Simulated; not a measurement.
# V_Al-H4 in AlP (F-43m), charge 0, part 3 of 3

Wanted: the geometry of V_Al-H4 at charge 0 in AlP (F-43m), and the states that it brings. We take a cell of 64 host atoms with 1 Al taken out and 4 H put in.

Plane-wave PAW DFT, PBE; relaxation and single points of a defect supercell.

So far. Step 3 (Levels and charges at this geometry): Under PBE at the first k-point of a 2×2×2 shifted mesh, the highest filled state is spin up, spread over 61 of 67 atoms, and the lowest empty one, 0.08 eV above it, is spin up, spread over 63 of 67 atoms.

### Step 4. A variation

Level of this step: plane-wave PAW DFT, PBE; relaxation of a defect supercell at fixed charge, one choice changed.

The first relaxation is repeated from another random start, with a change in its input.

Contents of q0_M1.try0/input.yaml:

```yaml
crystal:
  lattice:
    - [11.01411828, 0.0, 0.0]
    - [0.0, 0.0, -11.01411828]
    - [0.0, 11.01411828, 0.0]
  atoms:
    - { symbol: Al, position: [0.0, 0.0, 0.0] }
    - { symbol: Al, position: [0.0, 0.25, 0.25] }
[... 5 atom lines left out ...]
    - { symbol: P, position: [0.375, 0.375, 0.375] }
[... 22 atom lines left out ...]
    - { symbol: P, position: [0.375, 0.625, 0.625] }
[... 10 atom lines left out ...]
    - { symbol: Al, position: [0.5, 0.25, 0.75] }
[... 1 atom line left out ...]
    - { symbol: Al, position: [0.75, 0.25, 0.5] }
[... 1 atom line left out ...]
    - { symbol: P, position: [0.625, 0.375, 0.625] }
[... 3 atom lines left out ...]
    - { symbol: Al, position: [0.5, 0.75, 0.25] }
    - { symbol: Al, position: [0.75, 0.5, 0.25] }
[... 1 atom line left out ...]
    - { symbol: P, position: [0.625, 0.625, 0.375] }
[... 10 atom lines left out ...]
    - { symbol: H, position: [0.450467, 0.450467, 0.450467] }
    - { symbol: H, position: [0.450467, 0.549533, 0.549533] }
    - { symbol: H, position: [0.549533, 0.450467, 0.549533] }
    - { symbol: H, position: [0.549533, 0.549533, 0.450467] }
  host:
    repeats: [2, 2, 2]
    atoms:
      - { symbol: Al, position: [0.0, 0.0, 0.0] }
      - { symbol: Al, position: [0.0, 0.5, 0.5] }
      # ... 6 more atoms of the perfect host
basis:
  ecutwfc: 420
  xc_grid: 2
hamiltonian:
  xc: pbe
kpoints:
  mp_grid: { grid: [1, 1, 1] }
magnetization:
  spin_polarized: true
  initial_magnetization: 1
  spin_locking: { lock_magnetization: hard }
scf:
  occupations: { method: fermi_dirac, width: 0.05 }
  max_iter: 60
output:
  forces: true
  charged_corrections:
    epsilon: 8.12
    static_epsilon: 10.38
    defect_position: [0.5, 0.5, 0.5]
relax:
  f_tol: 0.01
  max_steps: 40
  random_displacement: { amplitude: 0.05, seed: 6503 }
```

Launch:

```sh
$ dft run input.yaml --threads 4 --pin off --max-ram 9420MiB --backend cpu --events-out ev --progress --plain --runs-dir out
```

Numbers of over 12 decimals in the logs are rounded to 6 here.

What it wrote:

```text
[...]
Crystal: 67 atoms, lattice volume = 1336.132 Å³
Basis set: ecut = 420 eV, 26001 PW (Γ), exchange–correlation on 150×150×150 points (8 copies of the dense FFT grid, shifted against one another)
Bands: 196, of which v1, the nominal top of the filled ones, is band 129 counted from 1 (128 counted from 0)
Symmetry: 1 space group operations
k-points: 1
[...]
Starting moments: Σ|m| = 1 μB on 67 of 67 sites
[...]
SCF iter   1: F=—  HF=-40952.993173 eV  |F-HF|=—  |Δ(HF+E_count)|=         —  Δρ=2.46e-2 (↑2.43e-2 ↓2.46e-2)  dr2=4.34e1  dr2_m=9.92e-3  M=1.000 μB ∫|m|=1.000 μB  β_m=0.30  ethr=3.10e-3  ⟨swp⟩=8.0  Hψ=2036  notcnv=0  defer=52
[...]
SCF iter   9: F=-40941.159493 eV  HF=-40941.159493 eV  |F-HF|=7.33e-8  |Δ(HF+E_count)|=   1.25e-6  Δρ=3.00e-6 (↑3.00e-6 ↓2.65e-6)  dr2=1.19e-6  dr2_m=2.80e-9  M=1.000 μB ∫|m|=1.066 μB  ethr=9.73e-10  ⟨swp⟩=5.0  Hψ=1252  notcnv=0
SCF 1 converged in 9 iterations: F = -40941.159493 eV  dr2 = 1.19e-6
[...]
relax step   1: F+E_penalty+E_count = -40941.15949281 eV  Δ(F+E_penalty+E_count) = +0.000e0 eV  max|allowed force component| = 1.391e0 eV/Å  Δτ_max = 0.0000 Å  (9 SCF iters, dr2 threshold 2.50e-6 eV, accepted)
[...]
relax step   2: F+E_penalty+E_count = -40942.62868035 eV  Δ(F+E_penalty+E_count) = -1.469e0 eV  max|allowed force component| = 4.367e-1 eV/Å  Δτ_max = 0.1948 Å  (6 SCF iters, dr2 threshold 1.00e-4 eV, accepted)
[...]
[... 22 atoms left out ...]
  atom  31  P     -0.00020428    -0.00000859    -0.00083530
  [... 10 atoms left out ...]
  atom  42  Al    -0.00080733    -0.00254291     0.00090291
  [... 1 atom left out ...]
  atom  44  Al    -0.00112758     0.00206241    -0.00067986
  [... 1 atom left out ...]
  atom  46  P     -0.00018883     0.00056339     0.00051511
  [... 6 atoms left out ...]
  atom  53  P      0.00074794    -0.00014740    -0.00010451
  [... 10 atoms left out ...]
  atom  64  H      0.00024190     0.00033868    -0.00020133
  atom  65  H      0.00038573    -0.00022133     0.00045570
  atom  66  H     -0.00015785    -0.00067313    -0.00026051
  atom  67  H     -0.00041463     0.00067697     0.00027600
  max |Σ_I F_I| component: 1.13e-5 eV/Å
--- Band table (eV) ---
[...]
--- Relaxed structure (5 steps of the walk, 5 accepted, 0 SCFs on fresh bases) ---
  F+E_penalty+E_count = -40942.87727742 eV   max|allowed force component| = 2.828e-3 eV/Å
  atoms:
    - { symbol: Al, position: [-0.000177, -2.4955242138291447e-5, 0.000515] }
    - { symbol: Al, position: [-0.000515, 0.249506, 0.250083] }
    [... 5 atoms left out ...]
    - { symbol: P, position: [0.361406, 0.361539, 0.362064] }
    [... 22 atoms left out ...]
    - { symbol: P, position: [0.361324, 0.638457, 0.639009] }
    [... 10 atoms left out ...]
    - { symbol: Al, position: [0.497347, 0.244978, 0.755554] }
    [... 1 atom left out ...]
    - { symbol: Al, position: [0.754848, 0.244975, 0.497946] }
    [... 1 atom left out ...]
    - { symbol: P, position: [0.638311, 0.361512, 0.638966] }
    [... 6 atoms left out ...]
    - { symbol: P, position: [0.638244, 0.638424, 0.362081] }
    [... 10 atoms left out ...]
    - { symbol: H, position: [0.435554, 0.435778, 0.436280] }
    - { symbol: H, position: [0.435556, 0.564281, 0.564809] }
    - { symbol: H, position: [0.564048, 0.435701, 0.564812] }
    - { symbol: H, position: [0.564066, 0.564195, 0.436275] }
[key lines of the parts left out:]
SCF converged after 5 iterations
Magnetization: 1.0000 μB (129.0000 up, 128.0000 down)
Free energy (F): -40942.877277 eV
Fermi energy:    6.322622 (↑ 6.322622, ↓ 5.559565) eV
```

The job ended after 47 s (4 threads of Arm Neoverse V2, shared host; peak memory 1.7 GiB).

The run converged with other settings, drawn as a test and not checked for convergence; the results below rest on the first set.

What was changed: wide smearing.

Its energy stands 0.044 eV below that of the sound run, in free energy, which holds the smearing's entropy term.

### Step 5. Outcome

* charge: 0
* total moment: 1.00 μB, locked in the input
* energy gained in the first finished relaxation of this state as set up: 1.72 eV, from the start as set up
* largest displacement from the places given at the start: 0.30 Å
* atoms nearest to the centre: H 1.22, H 1.22, H 1.22, H 1.25, P 2.63, P 2.63, P 2.64, P 2.66 Å
* highest filled state at the first k-point: spin up, spread over 61 of 67 atoms
* lowest empty state at the first k-point: 0.08 eV above it, spin up, spread over 63 of 67 atoms

What this shows: At charge 0 the cell relaxes by 1.72 eV from its start (a figure that depends in part on that start) in its first finished relaxation; after the last one (PBE) atoms stand up to 0.30 Å from the places given at the start; at the first k-point the highest filled state is spread over 61 of 67 atoms and the lowest empty one lies 0.08 eV above it. place-levels (PBE) holds charge 0 at 1 μB. The energy fell by 1.723 eV from the randomly displaced start; against the sites as typed, H67 ends farthest off, by 0.30 Å, once the mean shift is taken out. Under PBE the spin or a carrier reads as spread out; as far as it is, those hyperfine couplings shrink as the cell grows and aren't those of a centre alone. Limits: PBE makes the gap too small and tends to spread out bound carriers.

[Logs are printed without paths, hosts, clocks, repeated set-up lines and the standing remarks that a program may print on its own settings, such as how far it seeks lower states.]

[Hosts, paths, dates, database ids (printed as entryN), source tags and the programs' standing remarks are cut or masked in the printed files.]

[A defect's name tells the site on which it was built; relaxed atoms can leave that site.]

[For some hosts the program warned that the k-mesh of the response run may be too coarse for force constants and the static dielectric constant; such warnings are not shown here.]
